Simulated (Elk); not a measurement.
## TiS2: what the settings do to the optical spectrum

Settings are changed, step by step, from a base run on TiS2. The cell comes from an older database entry, whose edges can differ from later determinations, mostly by under a per cent.

Method: DFT, LDA, all-electron APW+lo, Dirac cores, scalar-relativistic bands, independent-particle optical response without local fields, in Elk 11.2.3 (patched build).

The database entry behind the starting cell is an old determination (1949), so it need not match the best structure at ambient conditions.

### Step 1. Set-up

Symmetry: P-3m1, No. 164, trigonal system. The conventional cell has a = 3.412 Å, b = 3.412 Å, c = 5.695 Å, α = 90.00°, β = 90.00°, γ = 120.00°. Nearest to Ti lie 6 S at 2.43 Å. S has 3 Ti at 2.43 Å nearest. Farther neighbours and most contacts between anions are not listed.

Coordinates:

```cif
data_structure
_symmetry_space_group_name_H-M 'P-3m1'
_symmetry_Int_Tables_number 164
_cell_length_a 3.4120
_cell_length_b 3.4120
_cell_length_c 5.6950
_cell_angle_alpha 90.000
_cell_angle_beta 90.000
_cell_angle_gamma 120.000
_cell_volume 57.42
loop_
_atom_site_label
_atom_site_type_symbol
_atom_site_symmetry_multiplicity
_atom_site_Wyckoff_symbol
_atom_site_fract_x
_atom_site_fract_y
_atom_site_fract_z
_atom_site_occupancy
Ti1 Ti 1 a 0.00000 0.00000 0.00000 1
S1 S 2 d 0.66667 0.33333 0.75000 1
```

### Step 2. Ground state

First the ground state: is it a metal or has it a gap?

This step: DFT, LDA, all-electron APW+lo, Dirac cores, scalar-relativistic bands, ground state (Elk 11.2.3 (patched build)).

Contents of elk.in:

```
tasks
  0
  120

xctype
  3

nempty
  9

lorbcnd
  .true.

rgkmax
  7.0

swidth
  0.0018375

maxscl
  100

epsengy
  1e-05

sppath
  './'

avec
  6.447745537210 0.000000000000 0.000000000000
  -3.223872768605 5.583911432361 0.000000000000
  0.000000000000 0.000000000000 10.761990279744

atoms
  2
  'Ti.in'
  1
  0.000000000000 0.000000000000 0.000000000000   0.000 0.000 0.000
  'S.in'
  2
  0.666666666667 0.333333333333 0.750000000000   0.000 0.000 0.000
  0.333333333333 0.666666666667 0.250000000000   0.000 0.000 0.000

ngridk
  9 9 5
```

Launch:

```sh
$ OMP_NUM_THREADS=4 elk
```

Numbers of over 12 decimals in the logs are rounded to 6 here.

The program printed:

```text
┌─────────────────────────┐
│ Elk code version 11.2.3 │
└─────────────────────────┘

All units are atomic (Hartree, Bohr, etc.)

┌─────────────────────────────────────────────────┐
│ Ground-state run starting from atomic densities │
└─────────────────────────────────────────────────┘

Lattice vectors :
   6.447745537       0.000000000       0.000000000
  -3.223872769       5.583911432       0.000000000
   0.000000000       0.000000000       10.76199028

Reciprocal lattice vectors :
  0.9744778653      0.5626150579      -0.000000000
[...]
valence                     :    24.00000000
 interstitial                :    4.818268561
 muffin-tins (core leakage)
  species : 1 (Ti)
[...]
species : 2 (S)
   atom 1                    :    14.43495532     (  0.7797261122E-04)
   atom 2                    :    14.43495532     (  0.7797261122E-04)
 total in muffin-tins        :    49.18173144
 total calculated charge     :    53.99907778
 total charge                :    54.00000000
 error                       :   0.9222216237E-03

┌──────────────────────────────┐
│ Self-consistent loop stopped │
└──────────────────────────────┘

Wrote STATE.OUT
[key lines of the parts left out:]
total energy                :     -1648.1607925280
```

Wall time 12 s (4 threads of Arm Neoverse V2, shared host); peak memory 0.09 GiB; 42 s of CPU time.

Read-outs, printed or worked out from the files:

| Quantity | Value |
| --- | --- |
| total energy | -1648 Ha |
| Fermi energy | 4.978 eV |
| DOS at the Fermi level | 0.7565 states/eV/cell |

There are states at the Fermi level within the smearing, so the occupations stay smeared and the carriers get a Drude term.

### Step 3. Independent particles

The spectrum is a sum over vertical transitions between filled and empty bands at the fixed density, so many empty bands are needed.

This step: DFT, LDA, all-electron APW+lo, Dirac cores, scalar-relativistic bands, independent-particle optical response without local fields (Elk 11.2.3 (patched build)).

Changes to elk.in since step 2:

```diff
@@ -1,4 +1,10 @@
 tasks
-  0
-  120
+  121
+
+optcomp
+  1 1
+  3 3
+
+intraband
+  .true.
 
@@ -17,9 +23,7 @@
 swidth
-  0.0018375
+  0.0055124
 
-maxscl
-  100
-
-epsengy
-  1e-05
+wplot
+  400 100 0
+  0.0 0.58799
```

Launch:

```sh
$ OMP_NUM_THREADS=4 elk
```

The program printed:

```text
┌─────────────────────────────────┐
│ Elk code version 11.2.3 started │
└─────────────────────────────────┘

┌────────────────────┐
│ Current task : 121 │
└────────────────────┘
Info(checkmt): changed muffin-tin radius of species 1 (Ti) from   2.4000 to   2.3703
Info(checkmt): changed muffin-tin radius of species 2 (S) from   2.2000 to   2.1728

Info(dielectric):
 dielectric tensor written to EPSILON_ij.OUT
 optical conductivity written to SIGMA_ij.OUT
 plasma frequency written to PLASMA_ij.OUT
 for components
  i = 1, j = 1
  i = 3, j = 3

┌──────────────────┐
│ Elk code stopped │
└──────────────────┘
```

The job ended after 1 s (4 threads; peak memory 0.03 GiB).

Read-outs, printed or worked out from the files:

* Drude plasma energy, first axis: 1.636 eV

The Im ε has structure finer than the step of the table below, so its rows give means over 0.5 eV, whole bins alone (the curve runs from 0.32 to 16.0 eV). Peaks (eV: height): E ∥ x 0.44: 24.9, 1.28: 29.4, 4.36: 11.9; E ∥ z 1.12: 10.1, 1.72: 9.03, 3.92: 10.9, 8.88: 5.81.

Sum at mesh points, not converged in k. Table of Im ε by photon energy; means over each step:

```csv
photon energy (eV),E ∥ x,E ∥ z
1.0,18.5,8.88
1.5,27.1,7.86
2.0,13.0,5.71
2.5,8.52,4.82
3.0,8.52,4.91
3.5,9.88,7.64
4.0,10.3,10.6
4.5,10.5,9.91
5.0,8.13,9.09
5.5,5.66,6.65
6.0,4.73,5.44
6.5,3.19,4.61
7.0,1.97,3.56
7.5,1.76,3.02
8.0,2.46,3.74
8.5,2.90,4.73
9.0,4.05,5.24
9.5,4.70,4.96
10.0,4.09,4.24
10.5,4.18,3.18
11.0,3.44,3.63
11.5,3.11,3.67
12.0,2.90,3.11
12.5,2.63,2.84
13.0,2.38,2.27
13.5,2.35,2.09
14.0,1.68,1.63
14.5,1.39,1.21
15.0,1.04,0.944
15.5,0.777,0.658
```

### Step 4. Ground state with PBE

The potential changes, so the ground state is converged anew from the last density.

This step: DFT, PBE, all-electron APW+lo, Dirac cores, scalar-relativistic bands, ground state (Elk 11.2.3 (patched build)).

Changes to elk.in since step 3:

```diff
@@ -1,13 +1,7 @@
 tasks
-  121
-
-optcomp
-  1 1
-  3 3
-
-intraband
-  .true.
+  1
+  120
 
 xctype
-  3
+  20
 
@@ -23,7 +17,9 @@
 swidth
-  0.0055124
+  0.0018375
 
-wplot
-  400 100 0
-  0.0 0.58799
+maxscl
+  100
+
+epsengy
+  1e-05
```

Launch:

```sh
$ OMP_NUM_THREADS=4 elk
```

The program printed:

```text
             :     -119.28091493898
 exchange                    :     -91.101266047791
 correlation                 :     -2.221950
 electron entropic           :    -0.22232520116733E-03
 total energy                :     -1650.9647947148

Density of states at Fermi energy :    20.52142717
 (states/Hartree/unit cell)

Estimated indirect band gap :   0.1144522614E-02
 from k-point 2 to k-point 1
Estimated direct band gap   :   0.1803145216E-01
 at k-point 32

Charges :
 core                        :    30.00000000
[...]
valence                     :    24.00000000
 interstitial                :    4.791037903
 muffin-tins (core leakage)
  species : 1 (Ti)
[...]
species : 2 (S)
   atom 1                    :    14.46548005     (  0.8435776532E-04)
   atom 2                    :    14.46548005     (  0.8435776532E-04)
 total in muffin-tins        :    49.20896210
 total calculated charge     :    53.99903693
 total charge                :    54.00000000
 error                       :   0.9630704146E-03

┌──────────────────────────────┐
│ Self-consistent loop stopped │
└──────────────────────────────┘

Wrote STATE.OUT
[key lines of the parts left out:]
total energy                :     -1652.3505609533
```

Elapsed: 15 s, on 4 threads; peak memory 0.1 GiB.

This step gave:

* total energy: -1652 Ha
* Fermi energy: 5.227 eV
* DOS at the Fermi level: 0.6284 states/eV/cell

### Step 5. Functional PBE

Another local or semilocal functional on the same cell shows how much of the result is the choice of functional.

This step: DFT, PBE, all-electron APW+lo, Dirac cores, scalar-relativistic bands, independent-particle optical response without local fields (Elk 11.2.3 (patched build)).

Changes to elk.in since step 4:

```diff
@@ -1,4 +1,10 @@
 tasks
-  1
-  120
+  121
+
+optcomp
+  1 1
+  3 3
+
+intraband
+  .true.
 
@@ -17,9 +23,7 @@
 swidth
-  0.0018375
+  0.0055124
 
-maxscl
-  100
-
-epsengy
-  1e-05
+wplot
+  400 100 0
+  0.0 0.58799
```

Launch:

```sh
$ OMP_NUM_THREADS=4 elk
```

The program printed:

```text
┌─────────────────────────────────┐
│ Elk code version 11.2.3 started │
└─────────────────────────────────┘

Info(readinput): the functional depends on the density's gradient
 muffin-tin radial points multiplied by    2.00000
 (not where nrmtscf is given)

┌────────────────────┐
│ Current task : 121 │
└────────────────────┘
Info(checkmt): changed muffin-tin radius of species 1 (Ti) from   2.4000 to   2.3703
Info(checkmt): changed muffin-tin radius of species 2 (S) from   2.2000 to   2.1728

Info(dielectric):
 dielectric tensor written to EPSILON_ij.OUT
 optical conductivity written to SIGMA_ij.OUT
 plasma frequency written to PLASMA_ij.OUT
 for components
  i = 1, j = 1
  i = 3, j = 3

┌──────────────────┐
│ Elk code stopped │
└──────────────────┘
```

Wall time 1.1 s (4 threads); peak memory 0.03 GiB; 4.2 s of CPU time.

Read-outs, printed or worked out from the files:

```
Drude plasma energy, first axis : 1.496 eV
```

The Im ε, E ∥ x has structure finer than the step of the table below, so its rows give means over 0.5 eV, whole bins alone (the curve runs from 0.32 to 16.0 eV). Peaks (eV: height): base run 0.44: 24.9, 1.28: 29.4, 4.36: 11.9; functional PBE 0.52: 23.4, 1.28: 27.5, 4.40: 11.9, 9.68: 4.94.

The runs together, line E ∥ x. Table of Im ε, E ∥ x by photon energy; means over each step:

```csv
photon energy (eV),base run,functional PBE
1.0,18.5,15.9
1.5,27.1,26.2
2.0,13.0,14.3
2.5,8.52,8.05
3.0,8.52,8.20
3.5,9.88,9.90
4.0,10.3,10.3
4.5,10.5,10.5
5.0,8.13,8.18
5.5,5.66,5.63
6.0,4.73,4.68
6.5,3.19,3.14
7.0,1.97,1.89
7.5,1.76,1.63
8.0,2.46,2.03
8.5,2.90,2.70
9.0,4.05,3.38
9.5,4.70,4.67
10.0,4.09,4.29
10.5,4.18,4.35
11.0,3.44,3.62
11.5,3.11,3.23
12.0,2.90,3.06
12.5,2.63,2.77
13.0,2.38,2.41
13.5,2.35,2.39
14.0,1.68,1.87
14.5,1.39,1.42
15.0,1.04,1.15
15.5,0.777,0.825
```

The Drude plasma energy along the first axis goes from 1.64 to 1.50 eV, at about the same cost with the bands' step included (this step alone took 1.1 s, against 1 s).

### Step 6. Ground state with TB-mBJ

This step: DFT, mBJ, all-electron APW+lo, Dirac cores, scalar-relativistic bands, ground state (Elk 11.2.3 (patched build)).

Changes to elk.in since step 5:

```diff
@@ -1,13 +1,10 @@
 tasks
-  121
-
-optcomp
-  1 1
-  3 3
-
-intraband
-  .true.
+  1
+  120
 
 xctype
-  20
+  100 208 12
+
+metagga
+  .true.
 
@@ -23,7 +20,9 @@
 swidth
-  0.0055124
+  0.0018375
 
-wplot
-  400 100 0
-  0.0 0.58799
+maxscl
+  100
+
+epsengy
+  1e-05
```

Launch:

```sh
$ OMP_NUM_THREADS=4 elk
```

The program printed:

```text
0000000
 electron entropic           :    -0.18478068657731E-03
 total energy                :     -1555.7347646299

Density of states at Fermi energy :    16.92079732
 (states/Hartree/unit cell)

Estimated indirect band gap :   0.2277385429E-02
 from k-point 13 to k-point 1
Estimated direct band gap   :   0.3339092986E-02
 at k-point 1

Charges :
 core                        :    30.00000000
 valence                     :    24.00000000
 interstitial                :    4.790502525
 muffin-tins (core leakage)
  species : 1 (Ti)
[...]
interstitial                :    4.698607348
 muffin-tins (core leakage)
  species : 1 (Ti)
[...]
species : 2 (S)
   atom 1                    :    14.53484095     (  0.7758317688E-04)
   atom 2                    :    14.53484095     (  0.7758317688E-04)
 total in muffin-tins        :    49.30139265
 total calculated charge     :    53.99874499
 total charge                :    54.00000000
 error                       :   0.1255009410E-02

Tran-Blaha '09 constant c :    1.239538238

┌──────────────────────────────┐
│ Self-consistent loop stopped │
└──────────────────────────────┘

Wrote STATE.OUT
[key lines of the parts left out:]
total energy                :     -1558.6412737326
```

Elapsed: 2.3 min, on 4 threads; peak memory 0.21 GiB; 8.1 min of CPU time.

Read-outs, printed or worked out from the files:

```
Fermi energy           : 5.397 eV
DOS at the Fermi level : 0.02718 states/eV/cell
```

### Step 7. Functional TB-mBJ

TB-mBJ opens gaps towards measured values at semilocal cost, and tends to narrow the bands.

This step: DFT, mBJ, all-electron APW+lo, Dirac cores, scalar-relativistic bands, independent-particle optical response without local fields (Elk 11.2.3 (patched build)).

Changes to elk.in since step 6:

```diff
@@ -1,4 +1,10 @@
 tasks
-  1
-  120
+  121
+
+optcomp
+  1 1
+  3 3
+
+intraband
+  .true.
 
@@ -20,9 +26,7 @@
 swidth
-  0.0018375
+  0.0055124
 
-maxscl
-  100
-
-epsengy
-  1e-05
+wplot
+  400 100 0
+  0.0 0.58799
```

Launch:

```sh
$ OMP_NUM_THREADS=4 elk
```

The program printed:

```text
┌─────────────────────────────────┐
│ Elk code version 11.2.3 started │
└─────────────────────────────────┘

Info(readinput): parameters set by metagga option
 lmaxi : 2
 gmaxvr :    16.00000000
 nrmtscf :    3.000000000
 msmgmt : 4
 epspot :    1000000.000
 epsengy :   0.1000000000E-05
 rminall :   0.1000000000E-04

┌────────────────────┐
│ Current task : 121 │
└────────────────────┘
Info(checkmt): changed muffin-tin radius of species 1 (Ti) from   2.4000 to   2.3703
Info(checkmt): changed muffin-tin radius of species 2 (S) from   2.2000 to   2.1728

Info(dielectric):
 dielectric tensor written to EPSILON_ij.OUT
 optical conductivity written to SIGMA_ij.OUT
 plasma frequency written to PLASMA_ij.OUT
 for components
  i = 1, j = 1
  i = 3, j = 3

┌──────────────────┐
│ Elk code stopped │
└──────────────────┘
```

Run time: 1.1 s. Hardware: 4 threads; peak memory 0.06 GiB.

Numbers from this step:

| Quantity | Value |
| --- | --- |
| Drude plasma energy, first axis | 0.8490 eV |

TB-mBJ gaps from this build of Elk lie 0.1 to 0.25 eV off published all-electron values in test cases.

The Im ε, E ∥ x has structure finer than the step of the table below, so its rows give means over 0.5 eV, whole bins alone (the curve runs from 0.32 to 16.0 eV). Peaks (eV: height): base run 0.44: 24.9, 1.28: 29.4, 4.36: 11.9; functional TB-mBJ 0.88: 14.1, 1.92: 20.1, 3.72: 13.8, 11.28: 4.72.

The runs together, line E ∥ x. The Im ε, E ∥ x by photon energy; means over each step:

```csv
photon energy (eV),base run,functional TB-mBJ
1.0,18.5,10.4
1.5,27.1,15.9
2.0,13.0,18.4
2.5,8.52,8.12
3.0,8.52,8.65
3.5,9.88,11.5
4.0,10.3,12.3
4.5,10.5,10.6
5.0,8.13,8.41
5.5,5.66,5.02
6.0,4.73,4.40
6.5,3.19,2.89
7.0,1.97,1.60
7.5,1.76,1.42
8.0,2.46,1.09
8.5,2.90,1.04
9.0,4.05,1.80
9.5,4.70,2.77
10.0,4.09,4.15
10.5,4.18,4.38
11.0,3.44,4.41
11.5,3.11,4.10
12.0,2.90,3.38
12.5,2.63,3.13
13.0,2.38,2.87
13.5,2.35,2.41
14.0,1.68,2.31
14.5,1.39,1.75
15.0,1.04,1.46
15.5,0.777,1.14
```

The Drude plasma energy along the first axis goes from 1.64 to 0.849 eV, at 11 times the base run's time with the bands' step included (this step alone took 1.1 s, against 1 s).

### Step 8. Runs side by side

Times include the step that made the bands; memory is that of the last step alone.

Times are for 4 threads of Arm Neoverse V2, shared host. Results by setting:

```csv
no.,run,"Drude plasma energy, first axis (eV)",time,memory (GiB)
1,independent particles,1.636,13 s,0.03
2,functional PBE,1.496,16 s,0.03
3,functional TB-mBJ,0.8490,2.3 min,0.06
```

### Step 9. Results

| Property | Result |
| --- | --- |
| Drude plasma energy, first axis | 1.64 eV |

**Reading.** The Drude plasma energy along the first axis moves most in “functional TB-mBJ” (-48 %) and “functional PBE” (-9 %). Along x the bare Drude plasma energy is 1.6 eV; Re ε first rises through zero at 0.22 eV, far lower, because interband transitions screen the carriers. Im ε is 32 there, so the loss peak at that energy is weak. Across the runs of step 8 the Drude plasma energy, first axis runs from 0.849 eV (functional TB-mBJ) to 1.64 eV (independent particles), while the wall time spans a factor of 11. The carriers' damping of 0.15 eV is typed, not computed; at 0.8 eV the carriers give 8 % of Im ε along the first axis; the rest comes from the sum over bands, which at low energy also holds close bands and the noise of the mesh. The run has no spin polarisation; magnetic order or correlation, untested here, could change the spectrum. In the base run the sum runs over mesh points 0.24 Å⁻¹ apart with no interpolation, so peaks are partly noise of the mesh, and the Drude plasma energy, a sum over the Fermi surface, isn't converged.

[Machine, clock and banner lines and Python warnings are left out of the logs.]

[Logs are printed without paths, hosts, clocks, repeated set-up lines and the standing remarks that a program may print on its own settings, such as how far it seeks lower states.]

[Hosts, paths, dates, database ids (printed as entryN), source tags and the programs' standing remarks are cut or masked in the printed files.]
